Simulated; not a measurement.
# Collinear magnetic orders of KMnF3, part 2 of 2

Aim: find out whether KMnF3 carries moments, and which collinear order costs least.

Plane-wave spin-polarised DFT; first run at PBEsol with U = 4 eV on Mn d; each input names its own settings.

So far, largest site moment (μB): step 2 (run 1 (ferro +)) 4.21; step 3 (start 2: antiferro q=(1/2,1/2,1/2) +−) 4.18; step 4 (run 3 (antiferro q=(0,0,1/2) +−)) 4.20.

### 5. Run 4 (antiferro q=(0,1/2,1/2) +−)

Level of this step: PBEsol with U = 4 eV on Mn d; plane-wave spin-polarised DFT, collinear, default PAW files, self-consistent single point.

The shells start from the occupation matrices of the lowest run so far, in the hope that the orders share one orbital state.

This order needs a doubled cell of 10 atoms.

This run holds the same structure in another cell (b 4.189 → 8.379 Å, c 8.379 → 5.925 Å, α 90.0 → 45.0°).

input.yaml

```yaml
crystal:
  lattice:
    - [4.1893, 0.0, 0.0]
    - [0.0, 8.3786, 0.0]
    - [0.0, 4.1893, 4.1893]
  atoms:
    - { symbol: K, position: [0.5, 0.0, 0.5] }
    - { symbol: K, position: [0.5, 0.5, 0.5] }
    - { symbol: Mn, position: [0.0, 0.0, 0.0], spin: 4.5 }
    - { symbol: Mn, position: [0.0, 0.5, 0.0], spin: -4.5 }
    - { symbol: F, position: [0.5, 0.0, 0.0] }
    - { symbol: F, position: [0.5, 0.5, 0.0] }
    - { symbol: F, position: [0.0, 0.25, 0.0] }
    - { symbol: F, position: [0.0, 0.75, 0.0] }
    - { symbol: F, position: [0.0, 0.75, 0.5] }
    - { symbol: F, position: [0.0, 0.25, 0.5] }
magnetization:
  spin_polarized: true
kpoints:
  mp_grid: { grid: [8, 4, 8] }
hamiltonian:
  xc: pbesol
  hubbard:
    occupation_matrices:
      a1_more:
        matrix:
          - [0.9938, 0.0, 0.0, 0.0, 0.0]
          - [0.0, 0.998, 0.0, 0.0, 0.0]
          - [0.0, 0.0, 0.998, 0.0, 0.0]
          - [0.0, 0.0, 0.0, 0.9938, 0.0]
          - [0.0, 0.0, 0.0, 0.0, 0.998]
      a1_less:
        matrix:
          - [0.0777, 0.0, 0.0, 0.0, 0.0]
          - [0.0, 0.0271, 0.0, 0.0, 0.0]
          - [0.0, 0.0, 0.0271, 0.0, 0.0]
          - [0.0, 0.0, 0.0, 0.0777, 0.0]
          - [0.0, 0.0, 0.0, 0.0, 0.0271]
    sites:
      - { site: 2, l: d, u_eff: 4.0, starting_ns: [{ spin: up, occupation_matrix: a1_more }, { spin: down, occupation_matrix: a1_less }] }
      - { site: 3, l: d, u_eff: 4.0, starting_ns: [{ spin: up, occupation_matrix: a1_less }, { spin: down, occupation_matrix: a1_more }] }
scf:
  occupations: { method: fermi_dirac, width: 0.1 }
  lower_state_search: "off"
checkpoint:
  write: ground.run
  compress: false
  write_wavefunctions: false
  write_every: 100000
```

Run with:

```sh
$ dft run input.yaml --threads 4 --pin off --max-ram 15360MiB --backend cpu --events-out ev --progress --plain --runs-dir out
```

Numbers of over 12 decimals in the logs are rounded to 6 here.

What it wrote:

```text
[...]
Crystal: 10 atoms, lattice volume = 147.046 Å³
Basis set: ecut = 420 eV, 2871 PW (Γ)
Bands: 60, of which v1, the nominal top of the filled ones, is band 45 counted from 1 (44 counted from 0)
Symmetry: 16 space group operations
[...]
k-points: 45 of 256
[...]
Starting moments: Σ|m| = 9 μB on 2 of 10 sites
[...]
Free energy (F): -15579.435072 eV
[...]
Internal energy: -15579.435072 eV  (E = F + TS)
E sigma→0 (E₀):  -15579.435072 eV
Entropy (-TS):   -0.000000 eV (-0.000 meV/atom)
Fermi energy:    7.288165 eV
[...]
--- Specified on-site occupations, and those of the state reported ---
  electrons in the specified blocks: 10.4366 specified, 10.4336 found
[...]
Occupation matrices written to <dir>
[key lines of the parts left out:]
SCF converged after 13 iterations
Magnetization: 0.0000 μB (45.0000 up, 45.0000 down)
```

It took 11 s on 4 threads of Arm Neoverse V1, shared host; peak memory 0.97 GiB; 42 s of CPU time.

The run ends antiferromagnetic, with moments up to 4.19 μB, 4.05 meV an atom below the first run in free energy.

### 6. Run 5 (ferro +)

An open shell under U can end in several orbital states, so this order is run again from the occupation matrices of the lowest run so far.

input.yaml

```yaml
crystal:
  lattice:
    - [4.1893, 0.0, 0.0]
    - [0.0, 4.1893, 0.0]
    - [0.0, 0.0, 4.1893]
  atoms:
    - { symbol: K, position: [0.5, 0.5, 0.5] }
    - { symbol: Mn, position: [0.0, 0.0, 0.0], spin: 4.5 }
    - { symbol: F, position: [0.5, 0.0, 0.0] }
    - { symbol: F, position: [0.0, 0.5, 0.0] }
    - { symbol: F, position: [0.0, 0.0, 0.5] }
magnetization:
  spin_polarized: true
kpoints:
  mp_grid: { grid: [8, 8, 8] }
hamiltonian:
  xc: pbesol
  hubbard:
    occupation_matrices:
      a1_more:
        matrix:
          - [0.9938, 0.0, 0.0, 0.0, 0.0]
          - [0.0, 0.998, 0.0, 0.0, 0.0]
          - [0.0, 0.0, 0.998, 0.0, 0.0]
          - [0.0, 0.0, 0.0, 0.9938, 0.0]
          - [0.0, 0.0, 0.0, 0.0, 0.998]
      a1_less:
        matrix:
          - [0.0777, 0.0, 0.0, 0.0, 0.0]
          - [0.0, 0.0271, 0.0, 0.0, 0.0]
          - [0.0, 0.0, 0.0271, 0.0, 0.0]
          - [0.0, 0.0, 0.0, 0.0777, 0.0]
          - [0.0, 0.0, 0.0, 0.0, 0.0271]
    sites:
      - { site: 1, l: d, u_eff: 4.0, starting_ns: [{ spin: up, occupation_matrix: a1_more }, { spin: down, occupation_matrix: a1_less }] }
scf:
  occupations: { method: fermi_dirac, width: 0.1 }
  lower_state_search: "off"
checkpoint:
  write: ground.run
  compress: false
  write_wavefunctions: false
  write_every: 100000
```

What it wrote:

```text
[...]
Crystal: 5 atoms, lattice volume = 73.523 Å³
Basis set: ecut = 420 eV, 1419 PW (Γ)
Bands: 30, of which v1, the nominal top of the filled ones, is band 23 counted from 1 (22 counted from 0)
Symmetry: 48 space group operations
[...]
k-points: 35 of 512
[...]
Starting moments: Σ|m| = 4.5 μB on 1 of 5 sites
[...]
Free energy (F): -7789.697282 eV
[...]
Internal energy: -7789.697282 eV  (E = F + TS)
E sigma→0 (E₀):  -7789.697282 eV
Entropy (-TS):   -0.000000 eV (-0.000 meV/atom)
Fermi energy:    7.391831 eV
[...]
--- Specified on-site occupations, and those of the state reported ---
  electrons in the specified blocks: 5.2183 specified, 5.2087 found
[...]
Occupation matrices written to <dir>
[key lines of the parts left out:]
SCF converged after 12 iterations
Magnetization: 5.0000 μB (25.0000 up, 20.0000 down)
```

Wall time 4.6 s (4 threads); peak memory 0.46 GiB; 15 s of CPU time.

The run ends ferromagnetic, with moments up to 4.21 μB.

It ends on the same state as the earlier run of this order.

### 7. The states side by side

Lowest of the starts tried; no proof of the ground state. Ranking, by row:

```csv
typed order,final state,order kept,energy over the lowest (meV an atom),energy (meV a magnetic atom),largest moment (μB),net moment (μB a cell),atoms
"antiferro q=(1/2,1/2,1/2) +-",antiferromagnetic,yes,0,0,4.184,0,10
"antiferro q=(0,1/2,1/2) +-",antiferromagnetic,yes,1.749,8.744,4.191,0,10
"antiferro q=(0,0,1/2) +-",antiferromagnetic,yes,3.7,18.5,4.198,0,10
ferro +,ferromagnetic,yes,5.799,29,4.206,5,5
```

### 8. Against a Heisenberg model

Couplings from a run on the lowest state (constrained moments), the nearest shells, then any above a tenth of the largest J:

```
 pair  distance (Å)  mean J (meV)  range within the shell (meV)
Mn–Mn          4.19         -2.56                             0
Mn–Mn          5.92       -0.0279                             0
Mn–Mn          7.26      -0.00156                             0
Mn–Mn          8.38       0.00726                             0
Mn–Mn          9.37        9.0e-5                             0
```

With E = −Σ J e·e over ordered pairs, summed pair by pair out to 10.26 Å, the orders cost (meV a magnetic atom):

| typed order | self-consistent | from the couplings |
| --- | --- | --- |
| antiferro q=(1/2,1/2,1/2) +- | 0.0 | 0.0 |
| antiferro q=(0,1/2,1/2) +- | 8.7 | 9.8 |
| antiferro q=(0,0,1/2) +- | 18.5 | 20.0 |
| ferro + | 29.0 | 30.7 |

### 9. What came out

| Quantity | Value |
| --- | --- |
| lowest state found | antiferromagnetic (typed antiferro q=(1/2,1/2,1/2) +−) |
| largest site moment in that state | 4.18 μB |
| net moment a cell in that state | 0 μB |
| next state | antiferromagnetic, 8.74 meV a magnetic atom higher |

**Reading.** Of the runs that finished, the antiferromagnetic state from the start «antiferro q=(1/2,1/2,1/2) +−» lies lowest, with moments up to 4.18 μB, 8.7 meV a magnetic atom below the next, another antiferromagnetic state. The moments on Mn change by no more than 1 % between the orders, so they keep their size. The couplings rank the orders as the self-consistent runs do; the largest miss is 1.73 meV, on an order at 29.0 meV.

**Limits.** Only 4 distinct end states were reached, which is no proof of the ground state: further patterns and wavevectors are not in the ranking. The cell is a database entry; whether it is the phase that this substance takes at low temperature was not checked, so the results belong to this structure alone. The program's own search for lower states was off in the run that this rests on.

[Logs and program files are shortened in this print: banners, set-up blocks, solver, clock and traceback lines can be left out without a mark of their own.]

[Logs are printed without paths, hosts, clocks, repeated set-up lines and the standing remarks that a program may print on its own settings, such as how far it seeks lower states.]

[Hosts, paths, dates, database ids (printed as entryN), source tags and the programs' standing remarks are cut or masked in the printed files.]

[Where a cell is said to come from a database of computed structures, the database is the Materials Project.]
